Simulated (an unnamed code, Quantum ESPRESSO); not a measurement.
# TePb (Fm-3m): faulty phonon inputs

What do faulty inputs do to a phonon run on TePb (Fm-3m)?

Main program and level: Quantum ESPRESSO 7.5; DFT LDA, scalar-relativistic, plane waves, PseudoDojo norm-conserving pseudopotentials.

Most raw output is cut from this account.

## (1) The structure

Symmetry: Fm-3m, No. 225, cubic system. The conventional cell has a = 6.381 Å, b = 6.381 Å, c = 6.381 Å, α = 90.00°, β = 90.00°, γ = 90.00°. Nearest to Te lie 6 Pb at 3.19 Å. Pb has 6 Te at 3.19 Å nearest. Farther neighbours and most contacts between anions are not listed.

## (2) Self-consistent run for the response

The response is built on this ground state, so it is converged far tighter than an energy would need. With a gap, occupations are fixed, which also allows the response to an electric field.

The input, scf.in:

```
&control
   calculation = 'scf'
   prefix = 'x'
   outdir = './tmp'
   pseudo_dir = './pseudo'
   tprnfor = .true.
   tstress = .true.
/
&system
   ibrav = 2
   celldm(1) = 12.05833785
   nat = 2
   ntyp = 2
   ecutwfc = 82.0
   occupations = 'fixed'
   nbnd = 17
/
&electrons
   conv_thr = 1.0d-12
   mixing_beta = 0.7
   electron_maxstep = 100
/
ATOMIC_SPECIES
 Te    127.6000  Te.upf
 Pb    207.2000  Pb.upf
ATOMIC_POSITIONS crystal
 Te     0.500000000   0.500000000   0.500000000
 Pb     0.000000000   0.000000000   0.000000000
K_POINTS automatic
 6 6 6 0 0 0
```

Command:

```
OMP_NUM_THREADS=1 mpirun -n 2 pw.x -nk 2 -in scf.in > scf.out
```

Elapsed: 19 s, on 2 MPI ranks of Arm Neoverse V1, shared host.

Read from the output:

- volume per atom: 32.48 Å³
- pressure: -0.003000 GPa
- gap on the k-mesh: 0.5759 eV

The cell stands at -0.0030 GPa, close enough for phonons.

## (3) Linear response at Γ

At q = 0 one unit cell holds all displacements; symmetry groups them into irreducible representations that are solved one by one. The response to a field gives ε∞ and the Born charges, which polar modes need.

The input, ph.in:

```
phonons
&inputph
   prefix = 'x'
   outdir = './tmp'
   fildyn = 'g.dyn'
   tr2_ph = 1.0d-18
   epsil = .true.
/
0.000000000 0.000000000 0.000000000
```

Command:

```
OMP_NUM_THREADS=1 mpirun -n 2 ph.x -nk 2 -in ph.in > ph.out
```

Elapsed: 8.6 min, on 2 MPI ranks; 17 min of CPU time.

Read from the output:

| Quantity | Value |
| --- | --- |
| miss of the charge sum rule | 0.04610 e |
| largest acoustic frequency at the zone centre before the sum rule | 0.85 cm⁻¹ |
| highest optical zone-centre mode (no LO-TO term) | 36.45 cm⁻¹ |
| lowest optical zone-centre mode | 36.45 cm⁻¹ |
| mean high-frequency dielectric constant | 36.39 |
| largest Born charge in size (third of the trace) | 5.673 e |

Optical modes; normalised displacements of the dynamical-matrix file. The modes at Γ (shares of kinetic energy by element, %):

| mode | frequency (cm⁻¹) | symmetry | Te % | Pb % |
| --- | --- | --- | --- | --- |
| 1 | 36.4 | T1u | 62 | 38 |
| 2 | 36.4 | T1u | 62 | 38 |
| 3 | 36.4 | T1u | 62 | 38 |

Displacements in mode 1 (36.4 cm⁻¹), the largest set to 1:
```
Te1  0.03 -1.00  0.81
Pb2 -0.02  0.61 -0.49
```

Born charge (rows field, columns displacement), before the sum rule (e), principal values of the symmetric part by kind of site:

| atom | atoms with these values | low | middle | high | mean |
| --- | --- | --- | --- | --- | --- |
| Te1 | 1 | -5.67 | -5.67 | -5.67 | -5.67 |
| Pb2 | 1 | 5.63 | 5.63 | 5.63 | 5.63 |

In full for Te1:

```
-5.67  0.00  0.00
 0.00 -5.67  0.00
 0.00  0.00 -5.67
```

High-frequency dielectric tensor:

```
36.39  0.00  0.00
 0.00 36.39  0.00
 0.00  0.00 36.39
```

The acoustic modes at Γ come out as far as 0.8 cm⁻¹ from zero, where they should vanish, a small numerical error; the Born charges miss their sum rule by 0.046 e, which is fair.

## (4) Self-consistent run for the response: the stress asked of a hybrid functional under k-point pools

Changes to scf.in since step 2:

```diff
@@ -14,2 +14,3 @@
    ecutwfc = 82.0
+   input_dft = 'pbe0'
    occupations = 'fixed'
@@ -18,5 +19,5 @@
 &electrons
-   conv_thr = 1.0d-12
+   conv_thr = 1.0d-10
    mixing_beta = 0.7
-   electron_maxstep = 100
+   electron_maxstep = 60
 /
@@ -29,2 +30,2 @@
 K_POINTS automatic
- 6 6 6 0 0 0
+ 2 2 2 0 0 0
```

Command:

```
OMP_NUM_THREADS=1 mpirun -n 2 pw.x -nk 2 -in scf.in > scf.out
```

Run time: 0.54 s. Hardware: 2 MPI ranks.

The program refused the input: “Error in routine setup (1): stress for hybrid functionals not available with pools”.

The fault: the stress asked of a hybrid functional under k-point pools.

Without stress or pools pw.x would run, but ph.x has no response for exact exchange either; displaced cells are the way.

## (5) What came out

* The stress asked of a hybrid functional under k-point pools (pw.x): refused: Error in routine setup (1): stress for hybrid functionals not available with pools

In words: An error message ends the chain for the stress asked of a hybrid functional under k-point pools.

[Host names and launcher messages were left out of these logs when they were recorded.]

[Logs are printed without paths, hosts, clocks, repeated set-up lines and the standing remarks that a program may print on its own settings, such as how far it seeks lower states.]

[Hosts, paths, dates, database ids (printed as entryN), source tags and the programs' standing remarks are cut or masked in the printed files.]
